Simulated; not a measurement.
**Rb_K in KS (P-62m), charge 0**

One charge state (0) of a substitutional impurity in KS (P-62m), run in a cell of 24 host atoms with 1 K taken out and 1 Rb put in.

Calculated with an electronic-structure code; plane-wave PAW DFT, PBEsol; relaxation and single points of a defect supercell.

## 1. The structure

The cell holds 24 atoms: 11 K, 1 Rb and 12 S. Its edges and angles: a = 10.210 Å, b = 10.210 Å, c = 8.463 Å, α = 65.5°, β = 65.5°, γ = 91.8°. It derives from KS (space group P-62m). Nearest the centre at fractional (0.345, 0.655, 0.655): Rb11 at 0.00 Å, S15 at 3.12 Å, S19 at 3.12 Å, S17 at 3.12 Å, S13 at 3.12 Å, S24 at 3.18 Å, S21 at 3.18 Å, K5 at 4.02 Å.

The host's dielectric constants go in as inputs: (2.94, 2.94, 3.85) for the electrons alone, (5.17, 5.17, 7.31) with the ions, computed on the host (DFPT, PBEsol).

The cell's shortest repeat is 8.5 Å.

## 2. Geometry, PBEsol

Random displacements of about 0.05 Å break the site symmetry at the start, so that the relaxation can reach a distorted minimum if there is one. Forces are taken at the zone centre alone.

Contents of q0.relax/input.yaml:

```yaml
crystal:
  lattice:
    - [-4.23166888, 7.32946544, 5.71091014]
    - [8.46333771, 3.0e-08, 5.71091014]
    - [4.23166883, 7.32946547, 0.0]
  atoms:
    - { symbol: K, position: [0.07219077, 0.42780923, 0.57219077] }
    - { symbol: K, position: [0.57219077, 0.92780923, 0.07219077] }
    - { symbol: K, position: [0.25, 0.25, 0.10561846] }
    - { symbol: K, position: [0.75, 0.75, 0.60561846] }
    - { symbol: K, position: [0.42780923, 0.07219077, 0.57219077] }
    - { symbol: K, position: [0.92780923, 0.57219077, 0.07219077] }
    - { symbol: K, position: [0.15481767, 0.84518233, 0.15481767] }
    - { symbol: K, position: [0.65481767, 0.34518233, 0.65481767] }
    - { symbol: K, position: [0.0, 0.0, 0.69036467] }
    - { symbol: K, position: [0.5, 0.5, 0.19036467] }
    - { symbol: K, position: [0.34518233, 0.65481767, 0.65481767] }
    - { symbol: K, position: [0.84518233, 0.15481767, 0.15481767] }
    - { symbol: S, position: [0.42687312, 0.76020646, 0.90646021] }
    - { symbol: S, position: [0.92687312, 0.26020646, 0.40646021] }
    - { symbol: S, position: [0.23979354, 0.57312688, 0.09353979] }
    - { symbol: S, position: [0.73979354, 0.07312688, 0.59353979] }
    - { symbol: S, position: [0.07312688, 0.73979354, 0.59353979] }
    - { symbol: S, position: [0.57312688, 0.23979354, 0.09353979] }
    - { symbol: S, position: [0.26020646, 0.92687312, 0.40646021] }
    - { symbol: S, position: [0.76020646, 0.42687312, 0.90646021] }
    - { symbol: S, position: [0.3429321, 0.3429321, 0.6570679] }
    - { symbol: S, position: [0.8429321, 0.8429321, 0.1570679] }
    - { symbol: S, position: [0.1570679, 0.1570679, 0.8429321] }
    - { symbol: S, position: [0.6570679, 0.6570679, 0.3429321] }
  supercell: [1, 1, 1]
  defects: [{ substitution: { at: 10, symbol: Rb } }]
basis:
  ecutwfc: 420
  xc_grid: 2
hamiltonian:
  xc: pbesol
  pseudopotentials: { kind: paw, paw: { folder: soft_1 }, xc_functional: pbe }
kpoints:
  mp_grid: { grid: [1, 1, 1] }
scf:
  occupations: { method: fixed }
  max_iter: 80
output:
  forces: true
  charged_corrections: { epsilon: [2.94, 2.94, 3.85], static_epsilon: [5.17, 5.17, 7.31] }
relax:
  f_tol: 0.02
  max_steps: 80
  random_displacement: { amplitude: 0.05, seed: 4152 }
checkpoint:
  write: "../q0.relax.run"
  compress: false
  write_wavefunctions: true
  write_every: 100000
```

Command:

```console
$ dft run input.yaml --threads 4 --pin off --max-ram 15073MiB --backend cpu --events-out ev --progress --plain --runs-dir out
```

Numbers of over 12 decimals in the logs are rounded to 6 here.

Log:

```text
[... repeated set-up lines and file paths are left out, and long positions are rounded to six places ...]
Engine: dft, aarch64-unknown-linux-gnu
Pseudopotentials: kind: paw
Pseudopotential: K, paw, valence charge 9, recommended cutoff 420 eV (normal), soft_1/K.paw
Pseudopotential: Rb, paw, valence charge 9, recommended cutoff 420 eV (normal), soft_1/Rb.paw
Pseudopotential: S, paw, valence charge 6, recommended cutoff 420 eV (normal), soft_1/S.paw
Functional definition: PBEsol
  exchange = pbesol_x
  correlation = pbesol_c
Crystal: 24 atoms, lattice volume = 708.515 Å³
Basis set: ecut = 420 eV, 13781 PW (Γ), exchange–correlation on 144×144×120 points (8 copies of the dense FFT grid, shifted against one another)
Bands: 114, of which v1, the nominal top of the filled ones, is band 90 counted from 1 (89 counted from 0)
Symmetry: 1 space group operations
k-points: 1
Non-local potential: K, projectors of the file, l = 0: 3, l = 1: 2, l = 2: 2
Non-local potential: Rb, projectors of the file, l = 0: 3, l = 1: 2, l = 2: 2
Non-local potential: S, projectors of the file, l = 0: 2, l = 1: 2, l = 2: 1
PAW form: soft (Blöchl's): semilocal exchange-correlation on the pseudo side does not see the compensation charge
PAW frozen core: K, regenerated for the run's functional, and the local potential with it (the file was generated under x = pbe(κ = 0.804, μ = 0.219515), c = pbe(β = 0.066725))
PAW frozen core: Rb, regenerated for the run's functional, and the local potential with it (the file was generated under x = pbe(κ = 0.804, μ = 0.219515), c = pbe(β = 0.066725))
PAW frozen core: S, regenerated for the run's functional, and the local potential with it (the file was generated under x = pbe(κ = 0.804, μ = 0.219515), c = pbe(β = 0.066725))
PAW one-centre angular grid: K, 110 points (default); XC on 64 Gauss nodes
PAW one-centre angular grid: Rb, 110 points (default); XC on 64 Gauss nodes
PAW one-centre angular grid: S, 110 points (default); XC on 64 Gauss nodes
Initial density: superposition of atomic densities (chi_scale 0.1, normalization cell, long waves kept (reshape's long-wave potential 0.01 eV rms))
Initial wavefunctions: pseudopotential atomic-orbital guess
Functional: x = pbesol(κ = 0.804, μ = 0.123457), c = pbesol(β = 0.046)
SCF iter   1: F=—  HF=-30539.451357 eV  |F-HF|=—  |Δ(HF+E_count)|=         —  Δρ=3.84e-2  dr2=1.51e1  ethr=3.10e-3  ⟨swp⟩=6.0  Hψ=372  notcnv=0  defer=21
preconditioner: auto → Resta (q_TF=auto, 2.171 Å⁻¹)  ε∞=2.8  [insulator: Δε(μ)=1.654 eV  Ē_g=12.961 eV  n_scr=120 (ndim 8)  ℏωp=17.4 eV  f_vac=0.000  ε∞_Penn≈2.8]
SCF iter   2: F=—  HF=-30534.680014 eV  |F-HF|=—  |Δ(HF+E_count)|=    4.77e0  Δρ=1.64e-2  dr2=2.36e0  ethr=3.10e-3  ⟨swp⟩=3.0  Hψ=201  notcnv=0  defer=20
SCF iter   3: F=—  HF=-30534.030531 eV  |F-HF|=—  |Δ(HF+E_count)|=   6.49e-1  Δρ=4.80e-3  dr2=2.25e-1  ethr=1.31e-3  ⟨swp⟩=4.0  Hψ=187  notcnv=0  defer=22
SCF iter   4: F=—  HF=-30534.097388 eV  |F-HF|=—  |Δ(HF+E_count)|=   6.69e-2  Δρ=1.02e-3  dr2=1.55e-2  ethr=1.25e-4  ⟨swp⟩=4.0  Hψ=204  notcnv=0  defer=22
SCF iter   5: F=—  HF=-30534.118220 eV  |F-HF|=—  |Δ(HF+E_count)|=   2.08e-2  Δρ=3.54e-4  dr2=1.91e-3  ethr=8.62e-6  ⟨swp⟩=4.0  Hψ=175  notcnv=0  defer=22
SCF iter   6: F=—  HF=-30534.122160 eV  |F-HF|=—  |Δ(HF+E_count)|=   3.94e-3  Δρ=2.17e-4  dr2=7.89e-4  ethr=1.06e-6  ⟨swp⟩=3.0  Hψ=173  notcnv=0  defer=22
SCF iter   7: F=—  HF=-30534.122335 eV  |F-HF|=—  |Δ(HF+E_count)|=   1.75e-4  Δρ=4.88e-5  dr2=2.58e-5  ethr=4.38e-7  ⟨swp⟩=2.0  Hψ=147  notcnv=0  defer=22
SCF iter   8: F=-30534.122412 eV  HF=-30534.122411 eV  |F-HF|=8.92e-7  |Δ(HF+E_count)|=   7.64e-5  Δρ=1.56e-5  dr2=2.35e-6  ethr=5.56e-9  ⟨swp⟩=5.0  Hψ=403  notcnv=0
SCF 1 converged in 8 iterations: F = -30534.122412 eV  dr2 = 2.35e-6
  greatest PAW one-centre occupation: 0.987 electrons in one spin orbital (limit 2), on the K atom at site 6 (counted from 0), in its partial waves of l = 0
relax step   1: F+E_penalty+E_count = -30534.12241200 eV  Δ(F+E_penalty+E_count) = +0.000e0 eV  max|allowed force component| = 7.364e-1 eV/Å  Δτ_max = 0.0000 Å  (8 SCF iters, dr2 threshold 1.00e-5 eV, accepted)
[... the SCF cycles and remarks between the steps are left out from here to the last step ...]
relax step   2: F+E_penalty+E_count = -30534.25769133 eV  Δ(F+E_penalty+E_count) = -1.353e-1 eV  max|allowed force component| = 3.079e-1 eV/Å  Δτ_max = 0.0844 Å  (5 SCF iters, dr2 threshold 3.39e-5 eV, accepted)
relax step   3: F+E_penalty+E_count = -30534.28039417 eV  Δ(F+E_penalty+E_count) = -2.270e-2 eV  max|allowed force component| = 1.210e-2 eV/Å  Δτ_max = 0.0396 Å  (5 SCF iters, dr2 threshold 5.93e-6 eV, accepted)
iter 1 solved again at ethr=2.80e-9 eV; its pass at ethr=3.10e-3 eV (dr2=5.04e-6 eV) is discarded
SCF iter   1: F=—  HF=-30534.280396 eV  |F-HF|=—  |Δ(HF+E_count)|=         —  Δρ=2.15e-5  dr2=5.04e-6  ethr=2.80e-9  ⟨swp⟩=1.0  Hψ=296  notcnv=0  defer=20
SCF iter   2: F=—  HF=-30534.280394 eV  |F-HF|=—  |Δ(HF+E_count)|=   1.66e-6  Δρ=1.15e-5  dr2=1.26e-6  ethr=2.80e-9  ⟨swp⟩=2.0  Hψ=124  notcnv=0  defer=20
SCF iter   3: F=—  HF=-30534.280396 eV  |F-HF|=—  |Δ(HF+E_count)|=   1.40e-6  Δρ=5.35e-6  dr2=3.68e-7  ethr=6.98e-10  ⟨swp⟩=2.0  Hψ=122  notcnv=0  defer=20
SCF iter   4: F=-30534.280396 eV  HF=-30534.280396 eV  |F-HF|=5.98e-9  |Δ(HF+E_count)|=   5.29e-7  Δρ=7.14e-7  dr2=4.21e-9  ethr=5.56e-11  ⟨swp⟩=3.0  Hψ=453  notcnv=0
SCF 4 converged in 4 iterations: F = -30534.280396 eV  dr2 = 4.21e-9
relax step   4: F+E_penalty+E_count = -30534.28039634 eV  Δ(F+E_penalty+E_count) = -2.162e-6 eV  max|allowed force component| = 1.218e-2 eV/Å  Δτ_max = 0.0000 Å  (4 SCF iters, accepted)
NSCF: frozen V_eff on 1 k-points
the search or the solves at the SCF's close may have found levels that the self-consistency loop had missed (the run counts none). By its estimate they hold under 1e-12 electrons; where the run keeps them, the occupations were computed again with them
the band table was solved once a step of the walk had ended and its energy, with any forces and stress, was formed, with the checks that follow a solve (680 applications of the Hamiltonian). They found nothing against the state; [...]
SCF converged after 4 iterations
Free energy (F): -30534.280396 eV
Harris-Foulkes:  -30534.280396 eV  (|F-HF|=5.98e-9)
Internal energy: -30534.280396 eV  (E = F + TS)
E sigma→0 (E₀):  -30534.280396 eV
Fermi energy:    3.887297 eV
--- Per-component energies (eV) ---
  E_band       = -1326.378765
  E_kinetic    = 4263.163538
  E_local      = -8800.091421  (includes V_loc(G=0)·N_el)
  E_nonlocal   = 753.157041
  E_hartree    = 2938.945091
  E_xc         = -2656.753296
  E_vxc        = -2934.188390  (∫ρ·V_xc dr)
  E_paw        = -18062.808830  (= ΣΔE_a)
  E_vpaw       = -486.309294  (= ΣTr[D̂ρ^β])
  E_aug_tail   = -0.000067  (compensation charges beyond the density's cutoff)
  E_ewald      = -8971.946254
  E_core_change = 2.053802  (= ΣΔE_core)
  E_smearing   = -0.000000  (= −TS)
  E_closure    = 0.000000  (closes the sum)
  Σ components = -30534.280396   (vs F -30534.280396, Δ=0.00e0)
--- Forces (eV/Å), atoms counted from 1 ---
  atom   1  K     -0.00019796    -0.00150266    -0.00477972
  atom   2  K      0.00206315    -0.00233753     0.00330721
  atom   3  K      0.00214966    -0.00337780     0.00416567
  atom   4  K     -0.00414621    -0.00199045    -0.00298615
  atom   5  K     -0.00214796    -0.00576083    -0.00080511
  atom   6  K     -0.00429308    -0.00632946    -0.00274185
  atom   7  K      0.00136537    -0.00101514    -0.00110250
  atom   8  K      0.00270716    -0.00136371    -0.00068077
  atom   9  K      0.00206570    -0.00124608     0.00203238
  atom  10  K     -0.00212022     0.00555528     0.00019478
  atom  11  Rb    -0.00282609    -0.00225037    -0.00094769
  atom  12  K     -0.00003144     0.00240116    -0.00066043
  atom  13  S      0.00248071     0.00113266     0.00179816
  atom  14  S      0.00156312    -0.00229017    -0.00006589
  atom  15  S      0.00021001     0.00626781    -0.00271737
  atom  16  S     -0.00096599     0.00360492    -0.00079851
  atom  17  S      0.01218253     0.00302040    -0.00700576
  atom  18  S     -0.00192935    -0.00070176    -0.00161755
  atom  19  S      0.00513397    -0.00377130     0.00556017
  atom  20  S     -0.00085923     0.00362285     0.00554673
  atom  21  S     -0.00542866     0.00478690     0.00170107
  atom  22  S      0.00514027    -0.00196522     0.00072647
  atom  23  S     -0.00435858    -0.00115239     0.00252968
  atom  24  S     -0.00776746     0.00667568    -0.00063945
  max |Σ_I F_I| component: 1.36e-5 eV/Å
--- Band table (eV) ---
  k-point 0: bands = ["-25.7039", "-25.7028", "-25.6937", "-25.6917", [... 106 left out ...] "9.1127", "9.1264", "9.2705", "9.3637"]
--- Relaxed structure (4 steps of the walk, 4 accepted, 0 SCFs on fresh bases) ---
  F+E_penalty+E_count = -30534.28039634 eV   max|allowed force component| = 1.218e-2 eV/Å
  atoms:
    - { symbol: K, position: [0.071335, 0.426523, 0.572680] }
    - { symbol: K, position: [0.572615, 0.927319, 0.071734] }
    - { symbol: K, position: [0.248435, 0.248007, 0.106804] }
    - { symbol: K, position: [0.750453, 0.750478, 0.604566] }
    - { symbol: K, position: [0.426567, 0.068775, 0.573012] }
    - { symbol: K, position: [0.930193, 0.572181, 0.069307] }
    - { symbol: K, position: [0.154056, 0.845242, 0.154061] }
    - { symbol: K, position: [0.654664, 0.344136, 0.653431] }
    - { symbol: K, position: [-0.002820, 0.001255, 0.689469] }
    - { symbol: K, position: [0.502500, 0.495968, 0.193417] }
    - { symbol: Rb, position: [0.346364, 0.652503, 0.655072] }
    - { symbol: K, position: [0.845146, 0.153517, 0.152825] }
    - { symbol: S, position: [0.427489, 0.757191, 0.917406] }
    - { symbol: S, position: [0.925033, 0.259645, 0.403322] }
    - { symbol: S, position: [0.241581, 0.571604, 0.102944] }
    - { symbol: S, position: [0.738954, 0.073945, 0.589035] }
    - { symbol: S, position: [0.069450, 0.743713, 0.589956] }
    - { symbol: S, position: [0.574000, 0.238514, 0.091493] }
    - { symbol: S, position: [0.255120, 0.929503, 0.404832] }
    - { symbol: S, position: [0.759772, 0.424499, 0.905494] }
    - { symbol: S, position: [0.341461, 0.335362, 0.659318] }
    - { symbol: S, position: [0.845970, 0.843432, 0.152956] }
    - { symbol: S, position: [0.154615, 0.153214, 0.843941] }
    - { symbol: S, position: [0.663275, 0.657122, 0.337369] }
```

Run time: 6.3 s. Hardware: 4 threads of Arm Neoverse V1, shared host; peak memory 0.66 GiB; 23 s of CPU time.

Relaxation path:

```tsv
step	energy less that of the first step (eV)	largest force component (eV/Å)
1	0.0000	0.7364
2	-0.1353	0.3079
3	-0.1580	0.0121
4	-0.1580	0.0122
```

The atoms that moved most (Å, from the sites as typed, ahead of the random displacement, the mean shift of all atoms taken out):

```tsv
atom	dx	dy	dz	length
S13	0.028	0.088	-0.007	0.092
S15	0.029	0.085	0.009	0.090
S17	0.043	-0.050	0.009	0.067
S19	0.046	-0.046	-0.007	0.066
S21	-0.039	0.009	-0.044	0.060
S24	-0.040	0.008	0.043	0.059
K10	-0.022	0.044	-0.002	0.049
K9	0.028	-0.024	-0.002	0.037
```

Final coordinates:

```xyz
24
Lattice="-4.2317 7.3295 5.7109 8.4633 0.0000 5.7109 4.2317 7.3295 0.0000" Properties=species:S:1:pos:R:3 pbc="T T T"
K     5.7313    4.7203    2.8432
K     5.7286    4.7227    8.5660
K     1.4996    2.6037    2.8351
K     5.7342    9.9316    8.5717
K     1.2018    7.3264    2.8289
K     1.1996    7.3258    8.5799
K     7.1536    2.2583    5.7069
K     2.9073    9.5876    5.7041
K     2.9402    5.0328   -0.0089
K     2.8896    5.1007    5.7022
Rb    6.8287    7.3400    5.7044
K    -1.6304    7.3146    5.7033
S     8.4815    9.8574    6.7656
S    -0.0102    9.7361    6.7656
S     4.2510    2.5252    4.6440
S    -0.0086    9.7334    4.6424
S     8.4969    4.8331    4.6439
S    -0.0232    4.8777    4.6402
S     8.5002    4.8371    6.7653
S     4.2093   12.2055    6.7633
S     4.1833    7.3352    3.8653
S     4.2056    7.3216    9.6480
S     4.2137    7.3189    1.7580
S     4.1823    7.3342    7.5407
```

The largest force component ends at 0.0122 eV/Å, within the tolerance of 0.02 eV/Å. The energy fell by 0.16 eV, counted from the randomly displaced start.

Neighbours of Rb11 at the end:

```tsv
atom	distance (Å)
S15	3.191
S19	3.191
S17	3.193
S13	3.193
S24	3.221
S21	3.222
K6	4.009
K5	4.011
K4	4.017
K3	4.020
K2	4.031
K1	4.032
```

(Continued in part 2 of 2.)

[Logs are printed without paths, hosts, clocks, repeated set-up lines and the standing remarks that a program may print on its own settings, such as how far it seeks lower states.]

[Hosts, paths, dates, database ids (printed as entryN), source tags and the programs' standing remarks are cut or masked in the printed files.]

[A defect's name tells the site on which it was built; relaxed atoms can leave that site.]

[For some hosts the program warned that the k-mesh of the response run may be too coarse for force constants and the static dielectric constant; such warnings are not shown here.]
